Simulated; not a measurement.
# How many bands does the GW gap of ZrTiO4 (P2_12_12) need?, part 2 of 2

How do accuracy and time trade against each other in G0W0 on ZrTiO4 (P2_12_12)?

G0W0 on LDA, plane waves, PAW; PAW set soft_1. Known limits of the many-body steps: not at the basis limit; no spin-orbit coupling; coarse k mesh.

So far. Step 4 (750 empty bands, screening to 180 eV): Against the run with 4×4×4 mesh, 348 empty bands, screening to 108 eV, PAW set soft_1 files, the gap moves by +0.018 eV.

## (5) Changing the k mesh: 2×2×2 mesh, 348 empty bands, screening to 108 eV, PAW set soft_1 files

Only the mesh changes. It samples the long-range screening, which converges on its own terms. Bands and cutoff differ from the step before, so it is read against an earlier run that matches them.

File input.yaml:

```yaml
crystal:
  lattice:
    - [4.74274337, 0.0, 0.0]
    - [0.0, 5.10380047, 0.0]
    - [0.0, 0.0, 5.65073233]
  atoms:
    - { symbol: Zr, position: [0.0, 0.5, 0.42203222] }
    - { symbol: Zr, position: [0.5, 0.0, 0.57796778] }
    - { symbol: Ti, position: [0.0, 0.0, 0.07107427] }
    - { symbol: Ti, position: [0.5, 0.5, 0.92892573] }
    - { symbol: O, position: [0.73671485, 0.17688986, 0.87517424] }
    - { symbol: O, position: [0.76328515, 0.67688986, 0.12482576] }
    - { symbol: O, position: [0.23671485, 0.32311014, 0.12482576] }
    - { symbol: O, position: [0.26328515, 0.82311014, 0.87517424] }
    - { symbol: O, position: [0.28320287, 0.33981253, 0.64871139] }
    - { symbol: O, position: [0.21679713, 0.83981253, 0.35128861] }
    - { symbol: O, position: [0.78320287, 0.16018747, 0.35128861] }
    - { symbol: O, position: [0.71679713, 0.66018747, 0.64871139] }
kpoints:
  mp_grid: { grid: [2, 2, 2] }
hamiltonian:
  xc: lda
  pseudopotentials: { kind: paw, paw: { folder: soft_1 }, xc_functional: pbe }
scf:
  occupations: { method: fixed }
gw:
  n_empty_bands: 348
  ecut_chi: 108
  qp_bands: [v4, c4]
  qp_kpoints: band_edges
  screening: { model: contour_deformation }
```

On the command line:

```sh
> dft run input.yaml --threads 3 --pin off --max-ram 92160MiB --backend cuda --events-out ev --progress --plain --runs-dir out --devices 1 --max-vram 13GiB
```

Numbers of over 12 decimals in the logs are rounded to 6 here.

What it wrote:

```text
GPUs: using 1 of 1 available (devices: 1).
[...]
GPU FFT provider: cuFFT
GPU libraries: cuBLAS 13.8.2, cuFFT 12.4.0, cuSOLVER 12.3.4
Crystal: 12 atoms, lattice volume = 136.782 Å³
Basis set: ecut = 420 eV, 2673 PW (Γ)
Bands: 60, of which v1, the nominal top of the filled ones, is band 48 counted from 1 (47 counted from 0)
Symmetry: 4 space group operations
[...]
k-points: 8
[...]
0    52     12.1843   -14.4348    -7.2181   -23.2319  0.6984    13.8501    13.7634  root
[...]
7    49     11.7864   -13.7080    -7.2319   -22.5345  0.7092    13.4580    13.3809  root
     7    50     11.7864   -13.7080    -7.2319   -22.5345  0.7092    13.4580    13.3809  root
     7    51     11.8253   -13.6414    -6.9940   -22.2203  0.7149    13.4810    13.4102  root
     7    52     11.8253   -13.6414    -6.9940   -22.2203  0.7149    13.4810    13.4102  root
[key lines of the parts left out:]
SCF converged after 10 iterations
Free energy (F): -17516.866995 eV
Fermi energy:    8.631895 eV
```

It took 15 s on 1 × NVIDIA H100 80GB HBM3 (shared by 6 runs) with 3 threads of AMD EPYC 7R13 (Zen 3), shared host; peak memory 1.4 GiB; 13 s of CPU time.

This step gave:

- bands summed: 396
- RPA ε∞ on this mesh (eigenvalues): 5.838, 6.484, 6.688
- plane waves in the screening matrix: 353
- G0W0 gap on the mesh: 4.410 eV
- k of the valence top: 0, 0, 0
- k of the conduction bottom: 0, 0, 0
- starting gap on the mesh: 2.662 eV
- least direct G0W0 gap on the computed points: 4.410 eV

Against the run with 4×4×4 mesh, 348 empty bands, screening to 108 eV, PAW set soft_1 files, the gap moves by +0.002 eV.

## (6) Changing the frequency model: 4×4×4 mesh, 348 empty bands, screening to 108 eV, plasmon pole, PAW set soft_1 files

A plasmon pole stands in for the full frequency dependence of the screening; this run shows what that costs in accuracy.

Edit input.yaml of step 5 so:

```diff
@@ -19,3 +19,3 @@
 kpoints:
-  mp_grid: { grid: [2, 2, 2] }
+  mp_grid: { grid: [4, 4, 4] }
 hamiltonian:
@@ -30,2 +30,2 @@
   qp_kpoints: band_edges
-  screening: { model: contour_deformation }
+  screening: { model: godby_needs }
```

What it wrote:

```text
GPUs: using 1 of 1 available (devices: 1).
[...]
GPU FFT provider: cuFFT
GPU libraries: cuBLAS 13.8.2, cuFFT 12.4.0, cuSOLVER 12.3.4
Crystal: 12 atoms, lattice volume = 136.782 Å³
Basis set: ecut = 420 eV, 2673 PW (Γ)
Bands: 60, of which v1, the nominal top of the filled ones, is band 48 counted from 1 (47 counted from 0)
Symmetry: 4 space group operations
[...]
k-points: 27 of 64 (time reversal used)
[...]
0    52     12.1844   -14.4622    -6.9197   -23.2302  0.7676    14.0456    14.0327  root
[...]
26    49     11.7871   -13.7504    -6.9818   -22.5321  0.7732    13.6104    13.5870  root
    26    50     11.7871   -13.7504    -6.9818   -22.5321  0.7732    13.6104    13.5870  root
    26    51     11.8280   -13.7145    -6.7311   -22.2189  0.7762    13.6227    13.6013  root
    26    52     11.8280   -13.7145    -6.7311   -22.2189  0.7762    13.6227    13.6013  root
[key lines of the parts left out:]
SCF converged after 10 iterations
Free energy (F): -17516.904554 eV
Fermi energy:    8.625369 eV
```

Run time: 3.2 min. Hardware: 1 × NVIDIA H100 80GB HBM3 (shared by 6 runs) with 3 threads; peak memory 3 GiB; 6.6 min of CPU time.

This step gave:

| Quantity | Value |
| --- | --- |
| bands summed | 396 |
| plasmon-pole fit frequency | 31.11 eV |
| RPA ε∞ on this mesh (eigenvalues) | 5.701, 6.355, 6.497 |
| plane waves in the screening matrix | 353 |
| G0W0 gap on the mesh | 4.497 eV |
| k of the valence top | 0, 0, 0 |
| k of the conduction bottom | 0, 0, 0 |
| starting gap on the mesh | 2.674 eV |
| least direct G0W0 gap on the computed points | 4.497 eV |

Against the run with 4×4×4 mesh, 348 empty bands, screening to 108 eV, PAW set soft_1 files, the gap moves by +0.09 eV.

## (7) Changing the files: 4×4×4 mesh, 348 empty bands, screening to 108 eV, hard PAW files

Other atomic data (hard PAW) test the pseudisation: the cutoff goes from 420 to 930 eV, with the same valence electrons.

This step: G0W0 on LDA, plane waves, PAW.

Edit input.yaml of step 6 so:

```diff
@@ -22,3 +22,3 @@
   xc: lda
-  pseudopotentials: { kind: paw, paw: { folder: soft_1 }, xc_functional: pbe }
+  pseudopotentials: { kind: paw, source: dft }
 scf:
@@ -30,2 +30,2 @@
   qp_kpoints: band_edges
-  screening: { model: godby_needs }
+  screening: { model: contour_deformation }
```

What it wrote:

```text
GPUs: using 1 of 1 available (devices: 1).
[...]
GPU FFT provider: cuFFT
GPU libraries: cuBLAS 13.8.2, cuFFT 12.4.0, cuSOLVER 12.3.4
Crystal: 12 atoms, lattice volume = 136.782 Å³
Basis set: ecut = 930 eV, 8803 PW (Γ)
Bands: 60, of which v1, the nominal top of the filled ones, is band 48 counted from 1 (47 counted from 0)
Symmetry: 4 space group operations
[...]
k-points: 27 of 64 (time reversal used)
[...]
0    52     12.1652   -14.4447    -7.1844   -23.2016  0.6991    13.8196    13.7377  root
[...]
26    49     11.7664   -13.7304    -7.1804   -22.4990  0.7104    13.4291    13.3546  root
    26    50     11.7664   -13.7304    -7.1804   -22.4990  0.7104    13.4291    13.3546  root
    26    51     11.8067   -13.6919    -6.9145   -22.1848  0.7163    13.4527    13.3850  root
    26    52     11.8067   -13.6919    -6.9145   -22.1848  0.7163    13.4527    13.3850  root
[key lines of the parts left out:]
SCF converged after 10 iterations
Free energy (F): -17518.315978 eV
Fermi energy:    8.603150 eV
```

Elapsed: 6.8 min, on 1 × NVIDIA H100 80GB HBM3 (shared by 6 runs) with 3 threads; peak memory 3.4 GiB; 11 min of CPU time.

Numbers from this step:

```
bands summed                                 : 396
RPA ε∞ on this mesh (eigenvalues)            : 5.703, 6.356, 6.498
plane waves in the screening matrix          : 353
G0W0 gap on the mesh                         : 4.414 eV
k of the valence top                         : 0, 0, 0
k of the conduction bottom                   : 0, 0, 0
starting gap on the mesh                     : 2.675 eV
least direct G0W0 gap on the computed points : 4.414 eV
```

Against the run with 4×4×4 mesh, 348 empty bands, screening to 108 eV, PAW set soft_1 files, the gap moves by +0.006 eV.

## (8) The runs together

Times are wall times on 1 × NVIDIA H100 80GB HBM3 (shared by 6 runs) with 3 threads of AMD EPYC 7R13 (Zen 3), shared host, good to a factor of about two.

```
 mesh           files            frequency  bands summed  cutoff (eV)  start (eV)  G0W0 (eV)     time  host memory (GiB)
4×4×4  PAW set soft_1  contour deformation           171           54       2.674      4.614     30 s                1.4
4×4×4  PAW set soft_1  contour deformation           396          108       2.674      4.408     52 s                2.2
4×4×4  PAW set soft_1  contour deformation           798          180       2.674      4.426  2.8 min                4.5
2×2×2  PAW set soft_1  contour deformation           396          108       2.662      4.410     15 s                1.4
4×4×4  PAW set soft_1         plasmon pole           396          108       2.674      4.497  3.2 min                3.0
4×4×4        hard PAW  contour deformation           396          108       2.675      4.414  6.8 min                3.4
```

How the two edges are built up, in eV (the quasiparticle level is the starting level plus Σx plus Σc less Vxc):

```
      run               edge  start      Σx     Σc     Vxc     Z     QP
171 bands        valence top   8.63  -25.56   4.79  -20.93  0.73   8.79
171 bands  conduction bottom  11.30  -13.42  -6.71  -22.24  0.73  13.40
396 bands        valence top   8.63  -25.56   4.54  -20.93  0.72   8.54
396 bands  conduction bottom  11.30  -13.42  -7.17  -22.24  0.72  12.95
798 bands        valence top   8.63  -25.56   4.30  -20.93  0.72   8.30
798 bands  conduction bottom  11.30  -13.42  -7.38  -22.24  0.72  12.73
```

## (9) What came out

- 171 bands, 54 eV: 4.614 eV
- 396 bands, 108 eV: 4.408 eV
- 798 bands, 180 eV: 4.426 eV
- mesh and start: 4×4×4, LDA

**Reading.** From 171 to 798 bands the gap moves by −0.19 eV while the time grows 5.6-fold. Σc changes by −0.48 eV at the valence top and −0.67 eV at the conduction bottom, so the levels themselves move more than the gap between them. The gap turns back along the series, so no limit is drawn from it. On the 2×2×2 mesh in place of 4×4×4 the gap differs by +0.002 eV, of which −0.01 eV is already in the start. The plasmon-pole model gives +0.09 eV against contour deformation, 5 % of the correction, and saved no time in this program. Hard PAW files move the gap by +0.01 eV at equal bands and cutoff, +0.001 eV of it in the start. The many-body steps are scalar-relativistic: spin-orbit coupling is not in them.

[Paths, hosts, dates, memory and timing lines, banners, echoed tables and standing remarks are left out of the program output.]

[Logs are printed without paths, hosts, clocks, repeated set-up lines and the standing remarks that a program may print on its own settings, such as how far it seeks lower states.]

[Runs of the session that timed out or met a known fault of the program may be left out.]

[Cells called generated may have been cut or substituted from an entry of the Crystallography Open Database or the Materials Project.]

[Hosts, paths, dates, database ids (printed as entryN), source tags and the programs' standing remarks are cut or masked in the printed files.]
